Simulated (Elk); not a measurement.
# HoSb: which magnetic order is lowest, part 2 of 2

Wanted: the moments of HoSb and the energy of each order that was tried.

Elk 11.2.3 (patched build); PBE; all-electron APW+lo, Dirac cores, scalar-relativistic bands.

So far. Step 3 (Run 2 (antiferro q=(0,1/2,1/2) +-)): It was cut off while still iterating. More time helps where the residual falls; where it has stalled, the mixing must change. Step 4 (Order 3, typed as antiferro q=(0,0,1/2) +-): It was cut off while still iterating. More time helps where the residual falls; where it has stalled, the mixing must change.

### 5. Start 4: no spin polarisation

A run without seeds gives the energy of the state without moments.

File elk.in:

```
tasks
  0

xctype
  20

epsengy
  1e-05

maxscl
  100

rgkmax
  7.0

nempty
  12

swidth
  0.003

lmaxi
  3

sppath
  './'

avec
  0.00000000000 5.79201057198 5.79201057198
  5.79201057198 0.00000000000 5.79201057198
  5.79201057198 5.79201057198 0.00000000000

atoms
  2
  'Ho.in'
  1
  0.0000000000 0.0000000000 0.0000000000   0.000000 0.000000 0.000000
  'Sb.in'
  1
  0.5000000000 0.5000000000 0.5000000000   0.000000 0.000000 0.000000

ngridk
  8 8 8
```

The run is started by

```console
OMP_NUM_THREADS=2 elk
```

Numbers of over 12 decimals in the logs are rounded to 6 here.

The program printed:

```text
Warning(gndstate): core states of species 2 leak from the muffin-tin :   0.8002576869E-03

--- INFO.OUT ---
┌─────────────────────────┐
│ Elk code version 11.2.3 │
└─────────────────────────┘

All units are atomic (Hartree, Bohr, etc.)

┌─────────────────────────────────────────────────┐
│ Ground-state run starting from atomic densities │
└─────────────────────────────────────────────────┘

Lattice vectors :
   0.000000000       5.792010572       5.792010572
   5.792010572       0.000000000       5.792010572
[...]
interstitial                :    3.547075217
 muffin-tins (core leakage)
  species : 1 (Ho)
   atom 1                    :    65.25716334     (  0.3077121981E-05)
  species : 2 (Sb)
   atom 1                    :    49.19576144     (  0.8002576869E-03)
 total in muffin-tins        :    114.4529248
 total calculated charge     :    117.9991795
 total charge                :    118.0000000
 error                       :   0.8204814491E-03

┌──────────────────────────────┐
│ Self-consistent loop stopped │
└──────────────────────────────┘

Warning : core states of species 2 leak from the muffin-tin :   0.8002576869E-03

Wrote STATE.OUT

[key lines of the parts left out:]
total energy                :     -19112.179000914
```

The job ended after 14 s (2 threads of Arm Neoverse V2, shared host; peak memory 0.09 GiB).

This step gave:

| Item | Value |
| --- | --- |
| density of states at the Fermi level | 25.80 states/eV/cell |
| final state | non-magnetic (no spin polarisation) |

It lies 1943 meV a seeded atom over the first start.

### 6. The states side by side

These are free energies at a smearing of 0.0816 eV, so its entropy term is in the differences. They are divided by the number of seeded atoms, so that cells of unlike size compare. Wavevectors q in the names are fractions of the reciprocal vectors of the first run's cell.

Orders:

```
               start    final state  typed order kept  energy over the lowest (meV a seeded atom)  largest sphere moment (μB)  net moment (μB a primitive cell)  DOS at the Fermi level (states/eV a primitive cell)  mesh matched  CPU time (s)
             ferro +  ferromagnetic               yes                                           0                       3.671                             3.761                                                19.01           yes         219.3
no spin polarisation   non-magnetic                 -                                        1943                           0                                 0                                                 25.8           yes         25.22
```

### 7. Orbital moments

Orbital moments arise only with spin–orbit coupling, and measured moments hold them.

The run goes on from the saved lowest state, with the moments along the z axis of the cell.

elk.in: that of step 5 with these lines changed.

```diff
@@ -1,3 +1,4 @@
 tasks
-  0
+  1
+  15
 
@@ -5,2 +6,5 @@
   20
+
+reducebf
+  0.6
 
@@ -24,2 +28,11 @@
 
+spinpol
+  .true.
+
+spinorb
+  .true.
+
+cmagz
+  .true.
+
 sppath
@@ -36,3 +49,3 @@
   1
-  0.0000000000 0.0000000000 0.0000000000   0.000000 0.000000 0.000000
+  0.0000000000 0.0000000000 0.0000000000   0.000000 0.000000 -0.000400
   'Sb.in'
```

The run is started by

```console
OMP_NUM_THREADS=2 elk
```

The program printed:

```text
Warning(gndstate): core states of species 2 leak from the muffin-tin :   0.8016666372E-03
Warning(chksvso): spin-orbit splittings by the second variation are low [figures from our tests cut]: local-orbitals by j (lorbdm 7 and 8, zora) mend levels alone

--- INFO.OUT ---
┌─────────────────────────┐
│ Elk code version 11.2.3 │
└─────────────────────────┘

All units are atomic (Hartree, Bohr, etc.)

┌──────────────────────────────────────────┐
│ Ground-state run resuming from STATE.OUT │
└──────────────────────────────────────────┘

Lattice vectors :
   0.000000000       5.792010572       5.792010572
   5.792010572       0.000000000       5.792010572
   5.792010572       5.792010572       0.000000000

Species : 1 (Ho)
 parameters loaded from : Ho.in
 name : holmium
 nuclear charge    :   -67.00000000
 electronic charge :    67.00000000
 atomic mass :    300649.5814
 muffin-tin radius :    2.800000000
 number of radial points in muffin-tin :   1393
 inner part over the whole radius :   0.9927969598E-02
 number on inner part of muffin-tin    :    998
 approximate nuclear radius :   0.9754464560E-04
 number of mesh points to nuclear radius :    514
 atomic positions (lattice), magnetic fields (Cartesian) :
  1 :   0.00000000  0.00000000  0.00000000    0.00000000  0.00000000  0.00000000

Species : 2 (Sb)
 parameters loaded from : Sb.in
 name : antimony
 nuclear charge    :   -51.00000000
 electronic charge :    51.00000000
 atomic mass :    221954.9021
 muffin-tin radius :    2.600000000
 number of radial points in muffin-tin :   1193
 inner part over the whole radius :   0.9886087340E-02
 number on inner part of muffin-tin    :    850
 approximate nuclear radius :   0.8886795689E-04
 number of mesh points to nuclear radius :    429
 atomic positions (lattice), magnetic fields (Cartesian) :
  1 :   0.50000000  0.50000000  0.50000000    0.00000000  0.00000000  0.00000000

Total number of atoms per unit cell :    2
Total muffin-tin volume :    165.5744992
 ratio of muffin-tin to unit cell volume :   0.4260645656

Spin treatment :
 spin-polarised
 spin-orbit coupling
 global magnetic field (Cartesian) :    0.000000000       0.000000000       0.000000000
 collinear magnetisation in z-direction

Number of Bravais lattice symmetries :   48
Number of crystal symmetries         :    8
Crystal has inversion symmetry
Real symmetric eigensolver will be used

k-point grid :      8     8     8
k-point offset :    0.000000000       0.000000000       0.000000000
k-point set is reduced with full crystal symmetry group
Total number of k-points :       78

Muffin-tin radius times maximum |G+k| :    7.000000000
 using average radius
Maximum |G+k| for APW functions       :    2.592592593
Maximum (1/2)|G+k|²                   :    3.360768176
Maximum |G| for potential and density :    12.00000000
Constant for pseudocharge density :    8
 order of it for each species :   15  15
 order of it for pair densities of each species (exact exchange by exxq0 0: 15) :   10   9
Radial integration step length :    1

G-vector grid sizes :     32    32    32
Number of G-vectors :    11311

Maximum angular momentum used for
 APW functions            :    8
 outer part of muffin-tin :    6
 inner part of muffin-tin :    3

Number of empty states         :     24
Total number of valence states :     86
Total number of core states    :     82

Third-order local-orbitals added for an l without core states : T
Total number of local-orbitals :     49

Exchange-correlation functional :     20     0     0
 Perdew-Burke-Ernzerhof, Phys. Rev. Lett. 77, 3865 (1996)
 gradient requirement :    1
 generalised gradient approximation (GGA)

Smearing type :    3
 Fermi-Dirac
Smearing width :   0.3000000000E-02
Effective electronic temperature (K) :    947.3250744

Mixing type :    3
 Broyden mixing, J. Phys. A: Math. Gen. 17, L317 (1984)

Potential read in from STATE.OUT

┌──────────────────────────────┐
│ Self-consistent loop started │
└──────────────────────────────┘

[... earlier loops left out ...]

┌──────────────────┐
│ Loop number : 35 │
└──────────────────┘

Energies :
 Fermi                       :     0.217426
 sum of occupied eigenvalues :     -11678.008660185
 electron kinetic            :      20737.661571747
 core electron kinetic       :      20273.839379582
 Coulomb                     :     -39407.295045403
 Coulomb potential           :     -31837.291915551
 nuclear-nuclear             :     -1724.5266626696
 electron-nuclear            :     -43562.060029287
 Hartree                     :      5879.2916465535
 Madelung                    :     -23488.649087627
 xc potential                :     -578.20279816783
 xc effective B-field        :    -0.175518
 external B-field            :      0.000000
 exchange                    :     -435.97342008585
 correlation                 :     -6.672723
 electron entropic           :    -0.61699612573211E-02
 total energy                :     -19112.285786975
 (external B-field energy excluded from total)

Density of states at Fermi energy :    210.8489713
 (states/Hartree/unit cell)

Estimated indirect band gap :   0.1328143045E-03
 from k-point 9 to k-point 37
Estimated direct band gap   :   0.9349696575E-03
 at k-point 67

Charges :
 core                        :    82.00000000
 valence                     :    36.00000000
 interstitial                :    3.601702604
 muffin-tins (core leakage)
  species : 1 (Ho)
   atom 1                    :    65.18167245     (  0.2937233639E-05)
  species : 2 (Sb)
   atom 1                    :    49.21662495     (  0.8016666372E-03)
 total in muffin-tins        :    114.3982974
 total calculated charge     :    117.9991991
 total charge                :    118.0000000
 error                       :   0.8008604310E-03

Moments :
 interstitial                :   0.5042939792E-01
 muffin-tins
  species : 1 (Ho)
   atom 1                    :    3.550535971
  species : 2 (Sb)
   atom 1                    :   0.7671567659E-02
 total in muffin-tins        :    3.558207539
 total moment                :    3.608636937

┌──────────────────────────────┐
│ Self-consistent loop stopped │
└──────────────────────────────┘

Warning : core states of species 2 leak from the muffin-tin :   0.8016666372E-03

Wrote STATE.OUT
```

Elapsed: 8.3 min, on 2 threads; peak memory 0.25 GiB.

This step gave:

```
density of states at the Fermi level : 7.749 states/eV/cell
moment between the spheres           : 0.05043 μB
magnetization                        : 3.609 μB
final state                          : ferromagnetic
largest moment                       : 3.551 μB
```

Orbital moment <L> in the sphere by atom:

```
atom  x (μB)  y (μB)  z (μB)  size
 Ho1    0.00    0.00    5.02  5.02
 Sb2    0.00    0.00    0.00  0.00
```

### 8. What came out

```yaml
lower_run: with moments
largest_site_moment: 3.67 μB
next_state: non-magnetic, 1943 meV a seeded atom higher
energy_gained_by_spin_polarisation: 1943 meV a seeded atom
with_spin_orbit_coupling_largest_spin_moment_and_its_orbital_moment: 3.55 and 5.02 μB
```

What this shows: No opposed order could be compared. The parallel start holds moments up to 3.67 μB. 2 starts gave no converged result and are missing from the ranking; a lower order may hide there. The orbital moment is parallel to the spin, as Hund's third rule has it for a shell over half filled. No antiferromagnetic order was obtained, so the session says nothing on how the moments order. Open f shells have many stationary orbital fillings, so the state need not be the lowest, and spin-only moments miss the orbital part. Without a U the functional spreads the 4f electrons too much, so the state and its energies are unreliable.

[Logs and program files are shortened in this print: banners, set-up blocks, solver, clock and traceback lines can be left out without a mark of their own.]

[Logs are printed without paths, hosts, clocks, repeated set-up lines and the standing remarks that a program may print on its own settings, such as how far it seeks lower states.]

[Hosts, paths, dates, database ids (printed as entryN), source tags and the programs' standing remarks are cut or masked in the printed files.]

[Where a cell is said to come from a database of computed structures, the database is the Materials Project.]
